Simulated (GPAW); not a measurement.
## Near-edge structure at the F K edge of CaMgAsO4F (Tilasite, C2/c)

What does one-electron theory with a core hole give for the F K edge of CaMgAsO4F (Tilasite, C2/c)?

Method: X-ray absorption from dipole matrix elements to empty bands, plane-wave PAW LDA, in GPAW 26.7.0.

## (1) Set-up

The structure is monoclinic, space group C2/c (No. 15). The conventional cell has a = 6.681 Å, b = 8.950 Å, c = 7.047 Å, α = 90.00°, β = 113.10°, γ = 90.00°. Nearest to As lie 4 O at 1.68 to 1.69 Å. Nearest to Ca lie 1 F at 2.24 Å and 6 O at 2.41 to 2.63 Å. Nearest to Mg lie 2 F at 1.91 Å and 4 O at 2.08 to 2.12 Å. Nearest to F lie 2 Mg at 1.91 Å and 1 Ca at 2.24 Å. Nearest to O lie 1 As at 1.69 Å and 1 Mg at 2.12 Å and 2 Ca at 2.41 to 2.63 Å. Nearest to O lie 1 As at 1.68 Å and 1 Mg at 2.08 Å and 1 Ca at 2.46 Å. Farther neighbours and most contacts between anions are not listed.

Structure file:

```cif
data_structure
_symmetry_space_group_name_H-M 'P 1'
_symmetry_Int_Tables_number 1
_cell_length_a 5.5843
_cell_length_b 5.5843
_cell_length_c 7.0468
_cell_angle_alpha 103.574
_cell_angle_beta 103.574
_cell_angle_gamma 106.519
_cell_volume 193.79
loop_
_atom_site_label
_atom_site_type_symbol
_atom_site_fract_x
_atom_site_fract_y
_atom_site_fract_z
_atom_site_occupancy
As1 As 0.32050 0.67950 0.25000 1
As2 As 0.67950 0.32050 0.75000 1
Ca3 Ca 0.66780 0.33220 0.25000 1
Ca4 Ca 0.33220 0.66780 0.75000 1
Mg5 Mg 0.00000 0.00000 0.00000 1
Mg6 Mg 0.00000 0.00000 0.50000 1
F7 F 0.91810 0.08190 0.25000 1
F8 F 0.08190 0.91810 0.75000 1
O9 O 0.67160 0.10140 0.87950 1
O10 O 0.89860 0.32840 0.62050 1
O11 O 0.32840 0.89860 0.12050 1
O12 O 0.10140 0.67160 0.37950 1
O13 O 0.61410 0.74170 0.42290 1
O14 O 0.25830 0.38590 0.07710 1
O15 O 0.38590 0.25830 0.57710 1
O16 O 0.74170 0.61410 0.92290 1
```

## (2) The field without a hole

A plain self-consistent run shows whether there is a gap, which decides the set-up of the core-hole run.

scf.py reads:

```python
import numpy as np
from ase import Atoms
from ase.parallel import parprint, paropen
from gpaw import GPAW, PW, FermiDirac, Mixer, MixerDif, setup_paths
from gpaw.test import gen
setup_paths.insert(0, '.')
gen('F', name='nch1s', xcname='LDA', corehole=(1, 0, 0), write_xml=True)
from gpaw.mpi import world
world.barrier()

atoms = Atoms('As2Ca2Mg2F2O8',
    cell=[[3.3405, -4.475, 0],
     [3.3405, 4.475, 0],
     [-2.76476701, 0, 6.48177817]],
    scaled_positions=[[0.3205, 0.6795, 0.25],
     [0.6795, 0.3205, 0.75],
     [0.6678, 0.3322, 0.25],
     [0.3322, 0.6678, 0.75],
     [0, 0, 0],
     [0, 0, 0.5],
     [0.9181, 0.0819, 0.25],
     [0.0819, 0.9181, 0.75],
     [0.6716, 0.1014, 0.8795],
     [0.8986, 0.3284, 0.6205],
     [0.3284, 0.8986, 0.1205],
     [0.1014, 0.6716, 0.3795],
     [0.6141, 0.7417, 0.4229],
     [0.2583, 0.3859, 0.0771],
     [0.3859, 0.2583, 0.5771],
     [0.7417, 0.6141, 0.9229]],
    pbc=True)
atoms.calc = calc = GPAW(legacy_gpaw=True, mode=PW(500, force_complex_dtype=True), xc='LDA', setups={6: 'nch1s'},
    kpts={'size': (4, 4, 3), 'gamma': True}, occupations=FermiDirac(0.05),
    charge=0, mixer=Mixer(0.1, 5, 50), maxiter=150,
    convergence={'density': 0.0001, 'eigenstates': 1e-6}, txt='scf.txt')
energy = atoms.get_potential_energy() + calc.get_reference_energy()
ef = calc.get_fermi_level()
out = dict(energy=energy, fermi=ef, forces=atoms.get_forces().tolist())
parprint(f'all-electron energy {energy:.4f} eV, Fermi level {ef:.4f} eV')
ev = np.array([[calc.get_eigenvalues(k, s) for k in range(len(calc.get_ibz_k_points()))] for s in range(calc.get_number_of_spins())])
out['homo'], out['lumo'], out['counts'] = ev[ev < ef].max(), ev[ev > ef].min(), sorted(set((ev < ef).sum((0, 2)).tolist()))
out['filled'] = (ev[:, 0] < ef).sum(1).tolist()
import json
with paropen('out.json', 'w') as f:
    json.dump(out, f)
```

Run with:

```bash
$ OMP_NUM_THREADS=1 mpirun -n 4 gpaw python scf.py
```

Numbers of over 12 decimals in the logs are rounded to 6 here.

The log of the run:

```text
Input parameters:
  convergence: {density: 0.0001,
                eigenstates: 1e-06}
  kpts: {gamma: True,
         size: (4, 4, 3)}
  maxiter: 150
  mixer: {backend: pulay,
          beta: 0.1,
          method: separate,
          nmaxold: 5,
          weight: 50}
  mode: {ecut: 500.0,
         force_complex_dtype: True,
         name: pw}
  occupations: {fixmagmom: False,
                name: fermi-dirac,
                width: 0.05}
  setups: {6: nch1s}

Initialize ...

[... PAW data sets ...]

Reference energy: -192248.283518  # eV

Spin-paired calculation

[... convergence settings ...]
Symmetries present (total): 1
  [... symmetry matrices ...]

48 k-points: 4 x 4 x 3 Monkhorst-Pack grid + [1/8,1/8,0.000000]
26 k-points in the irreducible part of the Brillouin zone
       k-points in crystal coordinates                weights
   0:     0.00000000    0.00000000    0.00000000          1/48
   1:     0.00000000    0.00000000    0.33333333          2/48
   2:     0.00000000    0.25000000   -0.33333333          2/48
   3:     0.00000000    0.25000000    0.00000000          2/48
   4:     0.00000000    0.25000000    0.33333333          2/48
   5:     0.00000000    0.50000000    0.00000000          1/48
   6:     0.00000000    0.50000000    0.33333333          2/48
   7:     0.25000000   -0.25000000   -0.33333333          2/48
   8:     0.25000000   -0.25000000    0.00000000          2/48
   9:     0.25000000   -0.25000000    0.33333333          2/48
          ...
  25:     0.50000000    0.50000000    0.33333333          2/48

Wave functions: Plane wave expansion
  Cutoff energy: 500.000 eV
  Number of coefficients (min, max): 4898, 4936
  Pulay-stress correction: 0.000000 eV/Ang^3 (de/decut=0.000000)
  Using FFTW library
  Wavefunction extrapolation:
    Improved wavefunction reuse through dual PAW basis

Occupation numbers: Fermi-Dirac:
  width: 0.0500  # eV

Eigensolver
   Davidson(niter=2)

Densities:
  Coarse grid: 30*30*40 grid
  Fine grid: 60*60*80 grid
  Total Charge: 0.000000

Density mixing:
  Method: separate
  Backend: pulay
  Linear mixing parameter: 0.1
  old densities: 5
  Width of damping distribution: 1.1
  Damping of long wavelength oscillations: 50

[... Hamiltonian set-up ...]
Number of atoms: 16
Number of atomic orbitals: 74
Number of bands in calculation: 72
Number of valence electrons: 112
Bands to converge: occupied

... initialized

Initializing position-dependent things.

Density initialized from atomic densities
Creating initial wave functions:
  72 bands from LCAO basis set

                  F
                 Oa

           O   As
         Mg   O   O  O
                 O  As
                       O
                  Ca
             Mg  F

Atomic positions and initial magnetic moments

Positions:
   0 As     2.649308    1.606525    1.620445    ( 0.0000,  0.0000,  0.0000)
   1 As     1.266925   -1.606525    4.861334    ( 0.0000,  0.0000,  0.0000)
   2 Ca     2.649308   -1.501810    1.620445    ( 0.0000,  0.0000,  0.0000)
   3 Ca     1.266925    1.501810    4.861334    ( 0.0000,  0.0000,  0.0000)
   4 Mg     0.000000    0.000000    0.000000    ( 0.0000,  0.0000,  0.0000)
   5 Mg    -1.382384    0.000000    3.240889    ( 0.0000,  0.0000,  0.0000)
   6 F      2.649308   -3.741995    1.620445    ( 0.0000,  0.0000,  0.0000)
[...]
13 O      1.938787    0.571010    0.499745    ( 0.0000,  0.0000,  0.0000)
  14 O      0.556403   -0.571010    3.740634    ( 0.0000,  0.0000,  0.0000)
  15 O      1.977446   -0.571010    5.982033    ( 0.0000,  0.0000,  0.0000)

Unit cell:
           periodic     x           y           z      points  spacing
  1. axis:    yes    3.340500   -4.475000    0.000000    30     0.1689
  2. axis:    yes    3.340500    4.475000    0.000000    30     0.1689
  3. axis:    yes   -2.764767    0.000000    6.481778    40     0.1620

  Lengths:   5.584314   5.584314   7.046800
  Angles:  103.573785 103.573785 106.518760

Effective grid spacing dv^(1/3) = 0.1753

iter:   1  -119.388655
iter:   2  -113.968381   -0.69  -0.92
iter:   3  -108.572499   -0.57  -1.04
iter:   4  -108.620872   -1.19  -1.38
iter:   5  -108.328957   -2.01  -1.69
iter:   6  -108.319157   -3.11  -2.42
iter:   7  -108.315202c  -3.42  -2.64
iter:   8  -108.315922c  -3.97  -2.87
iter:   9  -108.314391c  -4.18  -2.95
iter:  10  -108.314214c  -5.50  -3.33
iter:  11  -108.314144c  -5.51  -3.58
iter:  12  -108.314136c  -5.99  -3.80
iter:  13  -108.314113c  -6.08c -3.87
iter:  14  -108.314112c  -7.00c -4.53c

Converged after 14 iterations.

Dipole moment: (0.000000, -0.000000, -0.000000) |e|*Ang

Energy contributions relative to reference atoms: (reference = -192248.283518)

Kinetic:       +124.580342
Potential:     -108.144266
External:        +0.000000
XC:            -124.123355
Entropy (-ST):   -0.000000
Local:           -0.626833
SIC:             +0.000000
--------------------------
Free energy:   -108.314112
Extrapolated:  -108.314112

Showing only first 2 kpts
 Kpt  Band  Eigenvalues  Occupancy
  0    54      2.69942    2.00000
  0    55      2.80009    2.00000
  0    56      7.12842    0.00000
  0    57      8.72442    0.00000

  1    54      2.66894    2.00000
  1    55      2.73754    2.00000
  1    56      7.80929    0.00000
  1    57      8.62468    0.00000

Fermi level: 4.11849

Gap: 4.328 eV
Transition (v -> c):
  (s=0, k=0, n=55, [0.00, 0.00, 0.00]) -> (s=0, k=0, n=56, [0.00, 0.00, 0.00])
No difference between direct/indirect transitions

Forces in eV/Ang:
  0 As   -0.00000    0.03478    0.00000
  1 As    0.00000   -0.03478   -0.00000
  2 Ca   -0.00000    0.01218    0.00000
  3 Ca    0.00000   -0.01218   -0.00000
  4 Mg    0.00000   -0.00000   -0.00000
  5 Mg   -0.00000   -0.00000    0.00000
  6 F     0.00000    0.09955   -0.00000
[...]
13 O    -0.38922   -0.68458   -0.55400
 14 O    -0.38922    0.68458   -0.55400
 15 O     0.38922    0.68458    0.55400
Scalar-relativistic atomic LDA calculation for F (Fluorine, Z=9)
Core hole in 1s state (1s occupation: 2.0)
300 radial gridpoints.
|------------------------------------------------|
|------------------------------------------------|
[... the atom generator's iteration count ...]

Energy contributions:
-------------------------
Kinetic:      +98.924702
XC:            -9.628727
Potential:   -188.480882
-------------------------
Total:        -99.184907

state      eigenvalue         ekin         rmax
-----------------------------------------------
1s^2.0 :   -24.213779    36.855229        0.115
2s^2.0 :    -1.089490     4.159703        0.767
2p^5.0 :    -0.415007     3.378968        0.703
-----------------------------------------------
(units: Bohr and Hartree)

Generating PAW setup
Kinetic energy of the core from tauc = 73.784289
Cutoffs:
rc(s)=1.200
rc(p)=1.200
rc(d)=1.200
rc(vbar)=1.080
rc(comp)=1.200
rc(nct)=1.200

Kinetic energy of the core states: 73.710458
Charge: 0.0
Core electrons: 2.0
Valence electrons: 7.0
Pseudo-core charge: 0.000387
Shape function alpha=6.944
Pseudo-electron charge 6.013308
state    eigenvalue         norm
--------------------------------
2s(2) :    -1.089490     1.062936
*s    :    -0.089490
2p(5) :    -0.415007     0.777410
*p    :     0.584993
*d    :     0.000000
--------------------------------

Diagonalizing with gridspacing h=0.050

state   all-electron     PAW
-------------------------------
2s:      -1.089490    -1.091166
2p:      -0.415007    -0.417133
*d:                    0.051257
*f:                    0.077758
-------------------------------
all-electron energy -192356.5976 eV, Fermi level 4.1185 eV
```

Elapsed: 65 s, on 4 MPI ranks of Intel Xeon Platinum 8488C (Sapphire Rapids), shared host; peak memory 0.34 GiB; 4.3 min of CPU time.

The mesh shows a gap of 4.33 eV, so the hole is first treated in a charged cell, without the excited electron.

## (3) Reference energy of the cell

The photon energy needs a difference of total energies, so the cell and mesh of the coming hole run are first run without a hole.

scf.py: that of step 2 with these lines changed.

```diff
@@ -32,3 +32,3 @@
 atoms.calc = calc = GPAW(legacy_gpaw=True, mode=PW(500, force_complex_dtype=True), xc='LDA', setups={6: 'nch1s'},
-    kpts={'size': (4, 4, 3), 'gamma': True}, occupations=FermiDirac(0.05),
+    kpts={'size': (3, 3, 3), 'gamma': True}, occupations=FermiDirac(0.02),
     charge=0, mixer=Mixer(0.1, 5, 50), maxiter=150,
```

The log of the run:

```text
Input parameters:
  convergence: {density: 0.0001,
                eigenstates: 1e-06}
  kpts: {gamma: True,
         size: (3, 3, 3)}
  maxiter: 150
  mixer: {backend: pulay,
          beta: 0.1,
          method: separate,
          nmaxold: 5,
          weight: 50}
  mode: {ecut: 500.0,
         force_complex_dtype: True,
         name: pw}
  occupations: {fixmagmom: False,
                name: fermi-dirac,
[...]
2s(2) :    -1.089490     1.062936
*s    :    -0.089490
2p(5) :    -0.415007     0.777410
*p    :     0.584993
*d    :     0.000000
--------------------------------

Diagonalizing with gridspacing h=0.050

state   all-electron     PAW
-------------------------------
2s:      -1.089490    -1.091166
2p:      -0.415007    -0.417133
*d:                    0.051257
*f:                    0.077758
-------------------------------
all-electron energy -192356.6014 eV, Fermi level 3.5685 eV
[key lines of the parts left out:]
Converged after 14 iterations.
Dipole moment: (0.000000, -0.000000, 0.000000) |e|*Ang
Free energy:   -108.317858
Fermi level: 3.56848
```

Wall time 33 s (4 MPI ranks); peak memory 0.31 GiB; 2.2 min of CPU time.

Reference energy: -192356.601 eV with the cores included.

(Continued in part 2 of 2.)

[Banner, clock and machine lines of the logs are left out without a mark of their own.]

[Logs are printed without paths, hosts, clocks, repeated set-up lines and the standing remarks that a program may print on its own settings, such as how far it seeks lower states.]

[Hosts, paths, dates, database ids (printed as entryN), source tags and the programs' standing remarks are cut or masked in the printed files.]

[Lists of maxima count a maximum above −3 eV only where it reaches 4 % of the highest in the window and stands out from its surroundings by 2 % of it (1.5 % where it reaches 55 %); shoulders and weaker maxima are passed over, and of the rest the first, up to two pre-edge ones and the few strongest are named.]
